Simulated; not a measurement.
**How AgBr absorbs and reflects light**

Wanted: where AgBr starts to absorb, how strongly, and its refractive index. The cell comes from an older database entry, whose edges can differ from later determinations, mostly by under a per cent.

Main program and level: unnamed code; DFT, PBE, plane-wave PAW, default files, scalar-relativistic, independent-particle optical response without local fields.

The database entry behind the starting cell differs from later determinations by our own check (about 0.6 % short of the room-temperature cell), so it need not match the best structure at ambient conditions.

## Step 1: Set-up

Symmetry: Fm-3m, No. 225, cubic system. Conventional cell: a = 5.740 Å, b = 5.740 Å, c = 5.740 Å, α = 90.00°, β = 90.00°, γ = 90.00°. Ag has 6 Br at 2.87 Å nearest. Nearest to Br lie 6 Ag at 2.87 Å. Farther neighbours and most contacts between anions are not listed.

## Step 2: Ground state and bands

First the ground state: is it a metal or has it a gap?

This step: DFT, PBE, plane-wave PAW, default files, scalar-relativistic, ground state.

File input.yaml:

```yaml
crystal:
  lattice:
    - [0.0, 2.87015, 2.87015]
    - [2.87015, 0.0, 2.87015]
    - [2.87015, 2.87015, 0.0]
  atoms:
    - { symbol: Ag, position: [0.0, 0.0, 0.0] }
    - { symbol: Br, position: [0.5, 0.5, 0.5] }
kpoints:
  mp_grid: { grid: [7, 7, 7] }
  band_path:
    path:
      - [[0.0, 0.0, 0.0], [0.5, 0.0, 0.5], [0.5, 0.25, 0.75], [0.375, 0.375, 0.75], [0.0, 0.0, 0.0], [0.5, 0.5, 0.5], [0.625, 0.25, 0.625], [0.5, 0.25, 0.75], [0.5, 0.5, 0.5], [0.375, 0.375, 0.75]]
      - [[0.625, 0.25, 0.625], [0.5, 0.0, 0.5]]
    npoints: 7
scf:
  occupations: { method: fermi_dirac, width: 0.05 }
  n_extra_bands: 6
hamiltonian:
  xc: pbe
  pseudopotentials: { kind: paw }
output:
  forces: true
  stress: true
  populations: true
  write_bands: true
  write_density: true
  write_potential: true
  elf: true
  volumetric_format: npy
```

The run is started by

```bash
dft run input.yaml --threads 2 --pin off --max-ram 5120MiB --backend cpu --events-out ev --progress --plain --runs-dir out
```

Numbers of over 12 decimals in the logs are rounded to 6 here.

The log of the run:

```text
scf.n_extra_bands = 6 over 13 filled bands (N_el = 26.0): the run solves 19 bands
Engine: dft, aarch64-unknown-linux-gnu
Pseudopotentials: kind: paw
Pseudopotential: Ag, paw, valence charge 19, recommended cutoff 420 eV (normal), Ag.paw
Pseudopotential: Br, paw, valence charge 7, recommended cutoff 420 eV (normal), Br.paw
Functional definition: PBE
  parameter kappa = 0.804
  parameter beta = 0.066725
  exchange = pbe_x(kappa = kappa, mu = beta*pi^2/3)
  correlation = pbe_c(beta = beta)
Crystal: 2 atoms, lattice volume = 47.287 Å³
Basis set: ecut = 420 eV, 941 PW (Γ), exchange–correlation on 60×60×60 points (8 copies of the dense FFT grid, shifted against one another)
Bands: 19, of which v1, the nominal top of the filled ones, is band 13 counted from 1 (12 counted from 0)
Symmetry: 48 space group operations
Space group: Fm-3m (ITA 225), of the structure as read, at distance tolerance 3.6e-5 Å
k-points: 20 of 343
Non-local potential: Ag, projectors of the file, l = 0: 3, l = 1: 2, l = 2: 2, l = 3: 1
Non-local potential: Br, projectors of the file, l = 0: 2, l = 1: 2, l = 2: 2
PAW form: soft (Blöchl's): semilocal exchange-correlation on the pseudo side does not see the compensation charge
PAW one-centre angular grid: Ag, 590 points (default); XC on 64 Gauss nodes
PAW one-centre angular grid: Br, 110 points (default); XC on 64 Gauss nodes
Initial density: superposition of atomic densities (neutral atoms: chi_scale 0, normalization atom), corrected by the library's trained network
Initial wavefunctions: pseudopotential atomic-orbital guess
Functional: x = pbe(κ = 0.804, μ = 0.219515), c = pbe(β = 0.066725)
SCF iter   1: F=—  HF=-10374.346951 eV  |F-HF|=—  |Δ(HF+E_count)|=         —  Δρ=3.75e-4  dr2=4.12e-5  ethr=1.77e-3  ⟨swp⟩=5.1  Hψ=1823  notcnv=0  defer=2
preconditioner: auto → none  [insulator: Δε(μ)=0.743 eV  Ē_g=12.472 eV  σ=0.050 eV  W_gap=1.00  n_scr=14 (ndim 8)  ℏωp=22.9 eV  f_vac=0.022  D(μ)=0.00/eV (n_scr^D=0)  ε∞_Penn≈4.4]
SCF iter   2: F=—  HF=-10374.348591 eV  |F-HF|=—  |Δ(HF+E_count)|=   1.64e-3  Δρ=2.32e-4  dr2=1.21e-5  ethr=1.58e-7  ⟨swp⟩=4.3  Hψ=1127  notcnv=0  defer=8
SCF iter   3: F=—  HF=-10374.348615 eV  |F-HF|=—  |Δ(HF+E_count)|=   2.40e-5  Δρ=1.23e-4  dr2=5.19e-6  ethr=4.66e-8  ⟨swp⟩=2.0  Hψ=607  notcnv=0  defer=8
SCF iter   4: F=—  HF=-10374.348618 eV  |F-HF|=—  |Δ(HF+E_count)|=   2.47e-6  Δρ=3.70e-5  dr2=1.90e-7  ethr=2.00e-8  ⟨swp⟩=2.0  Hψ=505  notcnv=0  defer=8
iter 5 did not close the SCF: its close was put off for the readings that it lacked (scf_convergence_deferred on its scf_iter line)
SCF iter   5: F=-10374.348619 eV  HF=-10374.348619 eV  |F-HF|=8.88e-10  |Δ(HF+E_count)|=   1.40e-6  Δρ=6.91e-6  dr2=1.91e-8  ethr=7.30e-10  ⟨swp⟩=2.0  Hψ=532  notcnv=0  defer=8
SCF iter   6: F=-10374.348619 eV  HF=-10374.348619 eV  |F-HF|=1.51e-9  |Δ(HF+E_count)|=   7.02e-9  Δρ=1.53e-6  dr2=7.27e-10  ethr=7.35e-11  ⟨swp⟩=9.6  Hψ=2335  notcnv=0
SCF 1 converged in 6 iterations: F = -10374.348619 eV  dr2 = 7.27e-10
  greatest PAW one-centre occupation: 1.000 electrons in one spin orbital (limit 2), on the Ag atom at site 0 (counted from 0), in its partial waves of l = 0
NSCF: frozen V_eff on 72 k-points
SCF converged after 6 iterations
Free energy (F): -10374.348619 eV
Harris-Foulkes:  -10374.348619 eV  (|F-HF|=1.51e-9)
Internal energy: -10374.348601 eV  (E = F + TS)
E sigma→0 (E₀):  -10374.348610 eV
Entropy (-TS):   -0.000018 eV (-0.009 meV/atom)
Fermi energy:    8.597560 eV
--- Per-component energies (eV) ---
  E_band       = -361.612522
  E_kinetic    = 661.712705
  E_local      = -3325.093438  (includes V_loc(G=0)·N_el)
  E_nonlocal   = 153.892855
  E_hartree    = 1456.081116
  E_xc         = -447.556427
  E_vxc        = -336.078592  (∫ρ·V_xc dr)
  E_paw        = -6152.067217  (= ΣΔE_a)
  E_vpaw       = -428.210359  (= ΣTr[D̂ρ^β])
  E_aug_tail   = 0.000319  (compensation charges beyond the density's cutoff)
  E_ewald      = -2721.318514
  E_smearing   = -0.000018  (= −TS)
  E_closure    = 0.000000  (closes the sum)
  Σ components = -10374.348619   (vs F -10374.348619, Δ=0.00e0)
--- Forces (eV/Å), atoms counted from 1 ---
  atom   1  Ag    -0.00000000     0.00000000    -0.00000000
  atom   2  Br     0.00000000    -0.00000000    -0.00000000
  max |Σ_I F_I| component: 1.49e-29 eV/Å
--- Stress (GPa, compression-positive) ---
        2.327725      -0.000000       0.000000
       -0.000000       2.327725      -0.000000
        0.000000      -0.000000       2.327725
  P = ⅓ Tr σ = 2.3277 GPa (23.277 kbar)
--- Band table (eV; the first three rows and the last of 20) ---
  k-point 0: bands = [... 9 lower, 5.4100, 6.2732, 6.2732, 6.2732, 8.8803, 18.1311, 18.1311, 18.1311, ... 2 higher]
  k-point 1: bands = [... 9 lower, 5.4654, 5.8989, 6.8418, 6.8418, 9.9241, 16.5539, 17.6007, 17.6007, ... 2 higher]
  k-point 2: bands = [... 9 lower, 5.5937, 5.9227, 7.6200, 7.6200, 11.3996, 15.0947, 16.0860, 16.0860, ... 2 higher]
  k-point 19: bands = [... 9 lower, 5.7749, 5.9968, 6.1176, 6.9163, 11.9007, 14.9099, 16.0706, 16.3319, ... 2 higher]
--- Löwdin populations: 2 sites ---
  site symbol       q [e]
     0     Ag     18.4935
     1     Br      7.4170
  spilling = 0.003442 (of n_electrons = 26.000000)
```

Elapsed: 1.4 s, on 2 threads of Arm Neoverse V2, shared host; peak memory 0.3 GiB.

In the SCF lines HF is the Harris–Foulkes energy and dr2 the Hartree energy of the density residual, in eV; the loop may stop once dr2 is under the threshold and the program's other checks hold. Hψ counts applications of the Hamiltonian.

This step gave:

- free energy: -10374.3486 eV
- Fermi energy: 8.598 eV
- gap by band count: 0.7453 eV
- electrons: 26
- symmetry operations: 48
- pressure: 2.328 GPa
- volume: 47.29 Å³
- gap on the path: 0.6722 eV
- least direct gap on the path: 2.607 eV

There is a gap, 0.67 eV on the path, so no carriers' term is needed. The cell is left with a pressure of 2.3 GPa, as it stands unrelaxed at this level.

The electronic bands at the labelled points (eV, zero at the Fermi level; v1 is the highest filled band, c1 the lowest empty one):

```tsv
point	v4	v3	v2	v1	c1	c2	c3	c4
Γ	-3.19	-2.32	-2.32	-2.32	0.28	9.53	9.53	9.53
0.43 of the way	-3.13	-2.22	-2.22	-2.03	2.72	6.54	7.68	9.00
X	-3.03	-2.78	-2.78	-2.67	1.21	6.67	8.68	10.66
0.43 of the way	-2.78	-2.78	-2.73	-2.25	1.85	6.73	8.30	9.12
W	-2.76	-2.68	-2.68	-1.92	3.40	6.76	7.29	7.29
0.43 of the way	-2.80	-2.64	-2.52	-1.82	3.07	6.58	7.62	7.68
K	-2.83	-2.61	-2.41	-1.60	2.58	6.44	7.85	8.79
0.43 of the way	-2.92	-2.42	-2.21	-0.49	3.92	5.51	6.99	7.21
Γ	-3.19	-2.32	-2.32	-2.32	0.28	9.53	9.53	9.53
0.43 of the way	-3.07	-2.72	-1.35	-1.35	2.12	7.11	8.23	8.23
L	-2.88	-2.54	-0.39	-0.39	3.35	6.21	6.38	6.38
0.43 of the way	-2.87	-2.57	-1.20	-0.70	4.08	4.80	7.02	7.50
U	-2.83	-2.61	-2.41	-1.60	2.58	6.44	7.85	8.79
0.57 of the way	-2.80	-2.64	-2.52	-1.82	3.07	6.58	7.62	7.68
W	-2.76	-2.68	-2.68	-1.92	3.40	6.76	7.29	7.29
0.43 of the way	-2.87	-2.60	-1.81	-1.17	3.91	5.16	7.50	7.64
L	-2.88	-2.54	-0.39	-0.39	3.35	6.21	6.38	6.38
0.43 of the way	-2.87	-2.57	-1.20	-0.70	4.08	4.80	7.02	7.50
K	-2.83	-2.61	-2.41	-1.60	2.58	6.44	7.85	8.79
jump to U	-2.83	-2.61	-2.41	-1.60	2.58	6.44	7.85	8.79
0.57 of the way	-2.79	-2.74	-2.55	-2.49	1.52	6.68	8.48	10.17
X	-3.03	-2.78	-2.78	-2.67	1.21	6.67	8.68	10.66
```

ELF in the ac plane of the conventional cell at fractional y = 0.000, with atoms of Ag and Br within 0.2 Å of it. It is the smooth field of the valence electrons, not physical close to the nuclei.

Values, 16 rows by 16 columns, each cell a mean:
```
0.72 0.59 0.37 0.16 0.35 0.78 0.72 0.23 0.11 0.50 0.84 0.58 0.18 0.25 0.50 0.68
0.53 0.43 0.25 0.13 0.29 0.69 0.83 0.72 0.68 0.82 0.80 0.49 0.15 0.18 0.36 0.50
0.27 0.21 0.13 0.09 0.17 0.47 0.69 0.78 0.79 0.75 0.60 0.29 0.09 0.11 0.18 0.25
0.18 0.17 0.12 0.07 0.07 0.17 0.29 0.35 0.36 0.32 0.22 0.10 0.06 0.09 0.15 0.18
0.60 0.55 0.40 0.18 0.07 0.09 0.13 0.16 0.17 0.15 0.11 0.07 0.10 0.29 0.49 0.58
0.83 0.82 0.72 0.40 0.12 0.13 0.25 0.37 0.40 0.32 0.19 0.11 0.22 0.60 0.80 0.84
0.38 0.67 0.82 0.55 0.17 0.21 0.43 0.59 0.63 0.52 0.32 0.15 0.32 0.75 0.82 0.50
0.03 0.38 0.83 0.60 0.18 0.27 0.53 0.72 0.79 0.63 0.40 0.17 0.36 0.79 0.68 0.11
0.11 0.50 0.84 0.58 0.18 0.25 0.50 0.68 0.72 0.59 0.37 0.16 0.35 0.78 0.72 0.23
0.68 0.82 0.80 0.49 0.15 0.18 0.36 0.50 0.53 0.43 0.25 0.13 0.29 0.69 0.83 0.72
0.79 0.75 0.60 0.29 0.09 0.11 0.18 0.25 0.27 0.21 0.13 0.09 0.17 0.47 0.69 0.78
0.36 0.32 0.22 0.10 0.06 0.09 0.15 0.18 0.18 0.17 0.12 0.07 0.07 0.17 0.29 0.35
0.17 0.15 0.11 0.07 0.10 0.29 0.49 0.58 0.60 0.55 0.40 0.18 0.07 0.09 0.13 0.16
0.40 0.32 0.19 0.11 0.22 0.60 0.80 0.84 0.83 0.82 0.72 0.40 0.12 0.13 0.25 0.37
0.63 0.52 0.32 0.15 0.32 0.75 0.82 0.50 0.38 0.67 0.82 0.55 0.17 0.21 0.43 0.59
0.79 0.63 0.40 0.17 0.36 0.79 0.68 0.11 0.03 0.38 0.83 0.60 0.18 0.27 0.53 0.72
```

Valence density in the ac plane of the conventional cell at fractional y = 0.000, with atoms of Ag and Br within 0.2 Å of it. It is the smooth field of the valence electrons, not physical close to the nuclei.

Ten steps, logarithmic in the rise over the least value, from '_' (0 e/Å³) to '@' (18 e/Å³), each cell a mean:
```
@@%%==....::==--::----::..--**@@
##++--....::--====--::..__..==**
--::..____..::::--::..______..--
....________........__________..
::....______....::..________..::
----::..__..--==++==..____..::--
--==--....::++%%%%##==....::----
..----::..--##@@@@%%++::..--==::
::----::..--**@@@@%%==....::==--
==--::..__..==**##++--....::--==
--::..______..----::..____..::::
....__________......________....
::..________..::::....______....
++==..____..::------::..__..--==
%%##==....::------==--....::++%%
@@%%++::..--==::..----::..--##@@
```

## Step 3: Spectrum

The spectrum is a sum over vertical transitions between filled and empty bands at the fixed density, so many empty bands are needed.

This step: DFT, PBE, plane-wave PAW, default files, scalar-relativistic, independent-particle optical response without local fields.

input.yaml, the sections that differ from step 2:

```yaml
kpoints:
  mp_grid: { grid: [7, 7, 7] }
scf:
  occupations: { method: fixed }
output:
  optics:
    e_range: [0, 40]
    de: 0.05
    sigma: 0.1
    nscf_kmesh: { grid: [9, 9, 9] }
    bands: auto
# crystal, hamiltonian: as in step 2
```

The log of the run:

```text
[...]
Crystal: 2 atoms, lattice volume = 47.287 Å³
Basis set: ecut = 420 eV, 941 PW (Γ)
Bands: 17, of which v1, the nominal top of the filled ones, is band 13 counted from 1 (12 counted from 0)
Symmetry: 48 space group operations
[...]
k-points: 20 of 343
[...]
SCF iter   1: F=—  HF=-10374.346929 eV  |F-HF|=—  |Δ(HF+E_count)|=         —  Δρ=3.74e-4  dr2=3.98e-5  ethr=1.77e-3  ⟨swp⟩=5.0  Hψ=1409  notcnv=0  defer=36
[...]
SCF iter   7: F=-10374.348644 eV  HF=-10374.348644 eV  |F-HF|=0.00e0  |Δ(HF+E_count)|=   2.36e-9  Δρ=7.43e-8  dr2=1.39e-12  ethr=1.00e-12  ⟨swp⟩=4.2  Hψ=1464  notcnv=0
SCF 1 converged in 7 iterations: F = -10374.348644 eV  dr2 = 1.39e-12
[...]
NSCF: frozen V_eff on 35 k-points
[...]
output.optics: what the bands over the 60 summed would add to eps1, eps2 and the energy-loss function is held between a lower and an upper bound (5 Lanczos steps). eps1, eps2 and their loss function (loss_summed_bands) are given on every row as the summed bands alone make them. Along an axis, on a row where the two bounds hold the loss function to about 1 % of the greater of itself and 0.5 % of |1/eps|, its cell (loss_completed) is given, with the completed eps1 and eps2 that it is formed of (a cell that is left empty reads nan in the table and null in the record). The two bounds hold it so along every axis on all 801 rows up to 40.000 eV. [rest of the remark cut]
SCF converged after 7 iterations
Free energy (F): -10374.348644 eV
[...]
Internal energy: -10374.348644 eV  (E = F + TS)
E sigma→0 (E₀):  -10374.348644 eV
Fermi energy:    8.135042 eV
[...]
--- Band table (eV; the first three rows and the last of 20) ---
  k-point 0: bands = [... 9 lower, 5.4100, 6.2732, 6.2732, 6.2732, 8.8803, 18.1312, 18.1312, 18.1312]
  k-point 1: bands = [... 9 lower, 5.4654, 5.8989, 6.8418, 6.8418, 9.9242, 16.5539, 17.6007, 17.6007]
  k-point 2: bands = [... 9 lower, 5.5937, 5.9227, 7.6200, 7.6200, 11.3996, 15.0948, 16.0860, 16.0860]
  k-point 19: bands = [... 9 lower, 5.7749, 5.9968, 6.1176, 6.9163, 11.9007, 14.9099, 16.0706, 16.3319]
```

Elapsed: 19 s, on 2 threads; peak memory 0.62 GiB; 37 s of CPU time.

Read-outs, printed or worked out from the files:

* electronic dielectric constant ε∞, mean over x, y and z (by symmetry where fewer were run): 6.407
* absorption onset, first axis (α over 10⁴ cm⁻¹, or the direct gap if that lies higher): 2.607 eV
* main peak of Im epsilon, first axis: 4.493 eV
* photocurrent from vertical transitions in a film 500 nm thick on a perfect mirror (two passes), AM1.5G, no front reflection, all carriers collected: 4.934 mA/cm²
* least direct gap on the mesh: 2.607 eV
* bands summed: 60
* spectra valid up to: 48.31 eV
* program's estimate of the k-sum error in Im epsilon: 0.12 %
* electrons in the f-sum: 20.12

The Im ε, any direction has structure finer than the step of the table below, so its rows give means over 1 eV, whole bins alone (the curve runs from 0 to 40 eV). Peaks (eV: height): 4.5: 13.3, 7.8: 5.49.

The Im ε, any direction by photon energy; means over each step:

photon energy (eV), Im ε, any direction and a bar:
```
        1        0.0 
        2        0.0 
        3        2.1 ########
        4        8.2 ##############################
        5        8.1 ##############################
        6        4.6 #################
        7        3.7 ##############
        8        5.0 ###################
        9        3.9 ##############
       10        3.9 ##############
       11        3.0 ###########
       12        2.1 ########
       13        1.1 ####
       14        1.0 ####
       15        1.1 ####
       16        1.1 ####
       17        1.0 ####
       18        1.1 ####
       19        1.0 ####
       20        0.8 ###
       21        0.7 ###
       22        0.6 ##
       23        0.5 ##
       24        0.6 ##
       25        0.6 ##
       26        0.5 ##
       27        0.5 ##
       28        0.5 ##
       29        0.6 ##
       30        0.6 ##
       31        0.6 ##
       32        0.5 ##
       33        0.5 ##
       34        0.4 #
       35        0.3 #
       36        0.3 #
       37        0.3 #
       38        0.3 #
       39        0.4 #
```

Re ε, any direction against photon energy:

```tsv
photon energy (eV)	Re ε, any direction
0	6.41
2	7.52
4	11.9
6	1.50
8	1.18
10	0.669
12	-0.682
14	0.206
16	0.274
18	0.306
20	0.359
22	0.477
24	0.745
26	0.707
28	0.752
30	0.685
32	0.631
34	0.572
36	0.738
38	0.811
40	0.681
```

Refractive index n and extinction k against photon energy:

```tsv
photon energy (eV)	n	k
0	2.53	0
2	2.74	0
4	3.64	1.17
6	1.84	1.38
8	1.83	1.47
10	1.51	1.27
12	0.934	1.25
14	0.790	0.647
16	0.854	0.675
18	0.848	0.642
20	0.782	0.501
22	0.783	0.370
24	0.932	0.351
26	0.887	0.283
28	0.917	0.298
30	0.904	0.364
32	0.856	0.318
34	0.787	0.218
36	0.877	0.177
38	0.920	0.189
40	0.863	0.253
```

The loss function −Im 1/ε at q → 0, any direction has structure finer than the step of the table below, so its rows give means over 1 eV, whole bins alone (the curve runs from 0 to 40 eV). Peaks (eV: height): 13.6: 1.01, 16.2: 0.923, 18.2: 0.946, 20.1: 1.07, 24.9: 0.906, 33.6: 0.893.

Table of loss function −Im 1/ε at q → 0, any direction by energy loss; means over each step:

```tsv
energy loss (eV)	loss function −Im 1/ε at q → 0, any direction
2	3.9e-5
3	0.0205
4	0.0418
5	0.143
6	0.194
7	0.199
8	0.182
9	0.250
10	0.252
11	0.323
12	0.399
13	0.797
14	0.957
15	0.792
16	0.831
17	0.759
18	0.803
19	0.839
20	1.03
21	1.02
22	0.983
23	0.769
24	0.701
25	0.801
26	0.663
27	0.605
28	0.631
29	0.591
30	0.710
31	0.729
32	0.776
33	0.827
34	0.761
35	0.554
36	0.486
37	0.457
38	0.458
39	0.497
```

The reflectivity at normal incidence, any direction has structure finer than the step of the table below, so its rows give means over 1 eV, whole bins alone (the curve runs from 0 to 40 eV). Peaks (eV: height): 5.0: 44.5, 8.1: 28.1, 10.6: 35.0, 12.5: 38.3.

Reflectivity at normal incidence, any direction against photon energy; means over each step:

photon energy (eV), reflectivity at normal incidence, any direction (%) and a bar:
```
        1       19.5 ###############
        2       21.9 #################
        3       27.1 ######################
        4       35.7 #############################
        5       37.1 ##############################
        6       23.9 ###################
        7       19.3 ###############
        8       26.8 #####################
        9       24.4 ###################
       10       26.3 #####################
       11       30.1 ########################
       12       32.5 ##########################
       13       27.2 ######################
       14       13.4 ##########
       15        9.5 #######
       16       10.6 ########
       17        7.2 #####
       18        9.3 #######
       19        9.3 #######
       20        8.7 ######
       21        6.9 #####
       22        5.2 ###
       23        3.3 ##
       24        3.3 ##
       25        3.7 ##
       26        2.5 #
       27        2.4 #
       28        2.5 #
       29        2.4 #
       30        3.4 ##
       31        3.2 ##
       32        3.4 ##
       33        3.4 ##
       34        2.9 #
       35        1.7 
       36        1.3 
       37        1.2 
       38        1.2 
       39        1.4
```

Optical constants at common wavelengths, from n + ik = √ε:

```tsv
wavelength (nm)	n	k	R (%)	1/α
1550	2.56	0.000	19.2	over 1 mm
1064	2.59	0.000	19.6	over 1 mm
800	2.64	0.000	20.3	over 1 mm
633	2.73	0.000	21.5	over 1 mm
405	3.12	0.390	27.1	83 nm
308	3.63	1.232	36.7	20 nm
193	1.66	1.218	22.4	13 nm
```

Rows near the edge hang on the gap, which this functional as a rule makes too small, and phonon-assisted absorption is left out.

A film 1 µm thick would pass 59 % of daylight and look yellow in transmission (x = 0.428, y = 0.514). A larger true gap would move the edge to shorter wavelengths and change the colour.

The f-sum over the summed bands holds 20.1 of the cell's 26 electrons outside the frozen cores, 10 of which lie in bands more than 12 eV below the Fermi level, whose transitions come at higher energies. Up to 40 eV the strength has a mean oscillator energy of 9.3 eV, well above the main peak, so higher transitions carry much of it.

[end of part 1 of 2]

[Logs are printed without paths, hosts, clocks, repeated set-up lines and the standing remarks that a program may print on its own settings, such as how far it seeks lower states.]

[Hosts, paths, dates, database ids (printed as entryN), source tags and the programs' standing remarks are cut or masked in the printed files.]
